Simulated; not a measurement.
# Sr_B (+1) in a 54-atom cell of BP (F-43m), part 2 of 2

How does the lattice of BP (F-43m) respond to Sr_B at charge +1, and which states lie at the filling edge? The model is a cell of 54 host atoms with 1 B taken out and 1 Sr put in.

Plane-wave PAW DFT, r2SCAN; relaxation and single points of a defect supercell at fixed charge in a uniform background.

So far: Starting point; Geometry, r2SCAN.

### Step 3. Single point

Level of this step: plane-wave PAW DFT, r2SCAN; single point of a charged defect supercell on the structure relaxed with r2SCAN; PAW set soft_1.

This run also reports how far each state near the gap is spread.

File qp1.point/input.yaml:

```yaml
crystal:
  checkpoint: "../qp1.relax.run"
  host: checkpoint
total_charge: 1
basis:
  ecutwfc: 500
  xc_grid: 2
hamiltonian:
  xc: r2scan
  pseudopotentials: { kind: paw, paw: { folder: soft_1 } }
kpoints:
  mp_grid: { grid: [2, 2, 2], shift: [0.5, 0.5, 0.5] }
scf:
  occupations: { method: fixed }
  max_iter: 100
output:
  forces: true
  eigenvalues: true
  charged_corrections:
    epsilon: 9.31
    static_epsilon: 9.42
    defect_position: [0.666667, 0.333333, 0.666667]
  eigenstates: { localisation: true }
  populations: true
  band_densities: [{ bands: [v1, v1] }, { bands: [c1, c1] }]
  write_density: true
  write_potential: true
  volumetric_format: npy
  elf: true
checkpoint:
  read: "../qp1.relax.run"
  write: "../qp1.point.run"
  compress: false
  write_wavefunctions: false
  write_every: 100000
```

The run is started by

```
$ dft run input.yaml --threads 4 --pin off --max-ram 7536MiB --backend cpu --events-out ev --progress --plain --runs-dir out
```

Numbers of over 12 decimals in the logs are rounded to 6 here.

The log of the run:

```text
[...]
crystal.checkpoint: the structure is that of <dir>, a `relax` run, at its step 13: its result, under r2scan at a charge of 1 e; 54 atoms read, 0 with a starting moment; crystal.structure_sha256 for this input is
[...]
Crystal: 54 atoms, lattice volume = 630.129 Å³
Basis set: ecut = 500 eV, 16049 PW (Γ), exchange–correlation on 144×144×144 points (8 copies of the dense FFT grid, shifted against one another)
Bands: 165, of which v1, the nominal top of the filled ones, is band 111 counted from 1 (110 counted from 0)
Symmetry: 1 space group operations
[...]
k-points: 4 of 8 (time reversal used)
[...]
SCF iter   1: F=—  HF=-28151.645644 eV  |F-HF|=—  |Δ(HF+E_count)|=         —  Δρ=2.04e-6  dr2=2.32e-8  dr2_τ=5.15e-10  ethr=3.31e-11  ⟨swp⟩=3.0  Hψ=1545  notcnv=0
[...]
SCF iter   2: F=-28151.645644 eV  HF=-28151.645644 eV  |F-HF|=4.95e-9  |Δ(HF+E_count)|=   7.89e-9  Δρ=1.29e-6  dr2=9.66e-9  dr2_τ=2.02e-10  ethr=1.04e-11  ⟨swp⟩=9.0  Hψ=3563  notcnv=0
SCF 1 converged in 2 iterations: F = -28151.645644 eV  dr2 = 9.66e-9
[...]
SCF converged after 2 iterations
Free energy (F): -28151.645644 eV
[...]
Internal energy: -28151.645644 eV  (E = F + TS)
E sigma→0 (E₀):  -28151.645644 eV
Fermi energy:    9.989628 eV
[...]
--- Forces (eV/Å), atoms counted from 1 ---
  atom   1  B      0.00070320    -0.00092843     0.00045926
  atom   2  P      0.00040661    -0.00989454    -0.00121373
  [... 19 atoms left out ...]
  atom  22  P      0.00153162     0.00036826    -0.00105974
  [... 1 atom left out ...]
  atom  24  P     -0.01078556    -0.00867648     0.00808268
  atom  25  B     -0.00044463     0.00115938     0.00152284
  [... 2 atoms left out ...]
  atom  28  P     -0.00210890    -0.00501533    -0.00033713
  atom  29  B      0.00103858     0.00331519     0.00109811
  [... 5 atoms left out ...]
  atom  35  B     -0.00453003     0.00507244    -0.00479372
  [... 1 atom left out ...]
  atom  37  B      0.00104136    -0.00187555     0.00180217
  [... 2 atoms left out ...]
  atom  40  P     -0.00037885     0.00318060     0.00356296
  [... 2 atoms left out ...]
  atom  43  B     -0.00112691    -0.00134707    -0.00083841
  [... 3 atoms left out ...]
  atom  47  Sr     0.00696727     0.00331190    -0.00451801
  [... 7 atoms left out ...]
  max |Σ_I F_I| component: 5.10e-3 eV/Å
--- Charged-cell corrections in eV (Makov–Payne, q = +1.000 e, ε = 9.310 of the electrons, 9.420 with the ions) ---
[...]
E_corr1          = +0.260537  (monopole, q²α_M/2εL)
  F Makov-Payne    = n/a  (the rows are of the electrons' constant alone; dft place-levels tells what screens the charge)
[...]
--- Band table (eV) ---
[...]
[... further k-points left out ...]
--- Löwdin populations: 54 sites ---
  site symbol       q [e]
     0      B      3.6282
     1      P      4.2258
  [... 19 atoms left out ...]
    21      P      4.6145
  [... 1 atom left out ...]
    23      P      4.8260
    24      B      3.6413
  [... 2 atoms left out ...]
    27      P      4.5883
    28      B      3.6601
  [... 5 atoms left out ...]
    34      B      3.6433
  [... 1 atom left out ...]
    36      B      3.6412
  [... 2 atoms left out ...]
    39      P      4.5890
  [... 2 atoms left out ...]
    42      B      3.6472
  [... 3 atoms left out ...]
    46     Sr      8.1884
  [... 7 atoms left out ...]
  spilling = 0.010001 (of n_electrons = 222.000000)
--- Band densities, each state counted as filled ---
  window                                       electrons  max residual (eV)  cut levels
  bands: [v1, v1]                               2.000000             3.0e-9           0
  bands: [c1, c1]                               2.000000             2.2e-5           0
```

Run time: 26 s. Hardware: 4 threads of Arm Neoverse V2, shared host; peak memory 2.6 GiB.

From eigenstates.tsv, first k-point; energies on the run's zero. The participation number counts the atoms that a state is spread over, of 54; bands count from 0.

```csv
spin,band,energy (eV),occupation,participation,largest share on,share
both,105,8.402,2.00,45.2,P24,0.05
both,106,8.467,2.00,43.2,B53,0.04
both,107,8.822,2.00,40.4,P24,0.06
both,108,9.041,2.00,46.3,P28,0.03
both,109,9.645,2.00,16.5,P22,0.18
both,110,9.874,2.00,25.8,P24,0.10
both,111,10.204,0.00,21.0,P28,0.12
both,112,11.472,0.00,50.0,P22,0.03
both,113,11.485,0.00,47.9,P28,0.03
both,114,11.532,0.00,47.4,P22,0.04
both,115,11.808,0.00,44.9,P48,0.04
```

Under r2SCAN at the first k-point of a 2×2×2 shifted mesh, the highest filled state is spread over 26 of 54 atoms, and the lowest empty one, 0.33 eV above it, is spread over 21 of 54 atoms.

Valence electrons by atom (Löwdin), nearest atoms first, with the excess over far atoms of the same element, which can also hold differences between inequivalent host sites (the log counts sites from 0):

```
atom  distance from the centre (Å)  electrons  excess
Sr47                          0.70      8.188       -
 P24                          2.01      4.826   0.568
 P28                          2.63      4.588   0.331
 P40                          2.64      4.589   0.331
 P22                          2.76      4.614   0.357
 B43                          3.20      3.647   0.018
 B25                          3.20      3.641   0.012
 B37                          3.21      3.641   0.012
```

Smooth density of the highest filled band in the ac plane at fractional y = 0.333, through the centre, with atoms of B and Sr within 0.45 Å of it.

Ten steps, logarithmic in the rise over the least value, from '0' (0.000 Å⁻³) to '9' (0.053 Å⁻³), each cell a mean:
```
233321234676554445665421000
123332234566433334565432111
001223332343345665333322332
100012443211257898631123443
210002444311257898753224553
332013445432235788764234564
576425665643334578764334576
798745788654443357753444566
699975799755555554444566655
579986688754567766445677764
346776577642367776455467765
344454455432336776467446664
344322344322333566446533453
233311234311232455434432333
222211233321122355432332344
455432223343223455432233334
577764323344334566554333323
467765322233334566554443332
245654332222223455443333332
112323555311135654322112232
210013676520025676310000233
200013677631013677520000133
210003578643322467631000133
222101356555544445533210012
```
Columns run along a (9.6 Å), rows up along c (9.6 Å). Atoms in or near the plane, at fractional coordinates: B at (0.00, 0.00), B at (0.01, 0.33), B at (0.00, 0.68), B at (0.34, 0.00), B at (0.33, 0.33), B at (0.32, 0.68), B at (0.67, 0.00), B at (0.66, 0.33), Sr at (0.69, 0.58).

Smooth density of the lowest empty band in the ac plane at fractional y = 0.333, through the centre, with atoms of B and Sr within 0.45 Å of it.

Ten steps, logarithmic in the rise over the least value, from '_' (0.01 × 1e-2 Å⁻³) to '@' (4.67 × 1e-2 Å⁻³), each cell a mean:
```
..............::--====----::....::::--==--::..__......
__....::::::::....--========--::::::::::::....::--::..
____..::--====--::::::--========----::::....--==++==::
________..--======--::::----==------::::....--++++++::
....____..::--==++==--::::::::::::::::::....--==++++::
--==--....======++++==--::::::....::::......::==++++--
**##**==::++####**##**++----::::....::::::::----++**++
##@@@@##++++%%@@@@####**++========::--======++++++**##
++@@@@@@##++%%@@@@##******++++++**++--++++****##**++++
::**%%@@%%****%%%%##==++************++******##%%%%##==
::::==**####**####**----++**####**====##**++##%%@@%%++
--==----==++++++++==::--==++**####++--++++--**%%%%%%**
::==++--..--======::..--======**##**==----::--**####++
----==--::..--====--..::------==****++--::....--++**++
==--::::....::======--::::::::==****++--........::--==
======--::::::------==--::..::==++++--::__..::::::..::
--++****++======------==----==++++++--==----======----
::--**####**++==----::----==++++**++::--====++++++====
::::==++****++--::........::--++++==--..::==++++======
::....--====--::..________..::----::::__..::----------
..______....::====--..____..--==--..______....::......
..________..--++**++--..__..--==++==--....______....::
::..______::==**##**++::....::==++**++==::..______::::
....______..--==++++==--..__..::==++====--::..____..::
```
Columns run along a (9.6 Å), rows up along c (9.6 Å). Atoms in or near the plane, at fractional coordinates: B at (0.00, 0.00), B at (0.01, 0.33), B at (0.00, 0.68), B at (0.34, 0.00), B at (0.33, 0.33), B at (0.32, 0.68), B at (0.67, 0.00), B at (0.66, 0.33), Sr at (0.69, 0.58).

Valence density in the ac plane at fractional y = 0.333, through the centre, with atoms of B and Sr within 0.45 Å of it. It is the smooth field of the valence electrons, not physical close to the nuclei.

Ten even steps from '0' (0.1 e/Å³) to '9' (2.5 e/Å³), each cell a mean:
```
222211222222211222222211222
212222222222222222222222222
100112221111122221111122221
000001221000011221000011221
100001222100000111000001222
100000122100000011000000122
210000122210000011100000122
121111122121000025530000122
222221222222100148984100122
222222222222110038999310112
111112221111111114899610111
100001221000111111467410111
100001221100001111112210111
110000122100001121100000112
210000122210000122110000112
121100122121101122121101122
222211222222211222222211122
222222222222222222222222222
111122222111122222111112221
000011221100011221100011221
000001222100001222100001121
100000122100000122100000122
210000122210000122210000122
121101122121101122121101122
```
Columns run along a (9.6 Å), rows up along c (9.6 Å). Atoms in or near the plane, at fractional coordinates: B at (0.00, 0.00), B at (0.01, 0.33), B at (0.00, 0.68), B at (0.34, 0.00), B at (0.33, 0.33), B at (0.32, 0.68), B at (0.67, 0.00), B at (0.66, 0.33), Sr at (0.69, 0.58).

From the caveats of place-levels on the r2SCAN run of this state at a 2×2×2 shifted mesh, each cut to its opening words:

- charge +1: it parts from the run at its places by a charge that spreads by about 2.3 Å along one vector (1.4 Å or more is wide), by its potential at epsilon 9.31, taken [...]
- charge +1: its alignment with the host at atomic sites is doubtful: the mean over the far sites moves by -0.1039 eV from their farther parts to their nearer, more than [...]
- charge +1: the far atoms show a dipole or second moment of the defect's charge, for which the correction takes or leaves out 0.467 eV: further moments aren't read, and [...]

### Step 4. Summary of results

```json
{"charge": "+1", "total moment": "none, the run has no spin polarisation", "energy gained in the first finished relaxation of this state as set up": "18.56 eV, from the randomly displaced start", "largest displacement from the ideal sites": "0.80 Å", "neighbours of Sr47": "P 2.55, P 2.56, P 2.56, B 2.70, P 2.71, B 2.75, B 2.76 Å", "move of Sr47 off its site": "0.70 Å", "highest filled state at the first k-point": "spread over 26 of 54 atoms", "lowest empty state at the first k-point": "0.33 eV above it, spread over 21 of 54 atoms"}
```

In words: At charge +1 the cell relaxes by 18.56 eV from its start (a figure that depends in part on that start) in its first finished relaxation; after the last one (r2SCAN) atoms stand up to 0.80 Å from the ideal sites; at the first k-point the highest filled state is spread over 26 of 54 atoms and the lowest empty one lies 0.33 eV above it. place-levels (r2SCAN) holds charge +1 at 0 μB (lowest) and 2 μB (0.21 eV over the lowest), and puts (+1/0) at 0.47 eV above the valence top, with a gap of 1.41 eV. The energy fell by 18.563 eV from the randomly displaced start; against the sites as typed, P22 ends farthest off, by 0.80 Å, once the mean shift is taken out. Sr47 ends 0.70 Å from where it was put, so the defect's name tells the start alone. Against a neutral run at the same places, place-levels reads the difference in charge as wide (2.27 Å where it is widest against the cell, wide from 1.36 Å); the carrier so read can be that of either run. Keep in mind: r2SCAN makes the gap too small and tends to spread out bound carriers.

[Logs are printed without paths, hosts, clocks, repeated set-up lines and the standing remarks that a program may print on its own settings, such as how far it seeks lower states.]

[Hosts, paths, dates, database ids (printed as entryN), source tags and the programs' standing remarks are cut or masked in the printed files.]

[A defect's name tells the site on which it was built; relaxed atoms can leave that site.]

[For some hosts the program warned that the k-mesh of the response run may be too coarse for force constants and the static dielectric constant; such warnings are not shown here.]
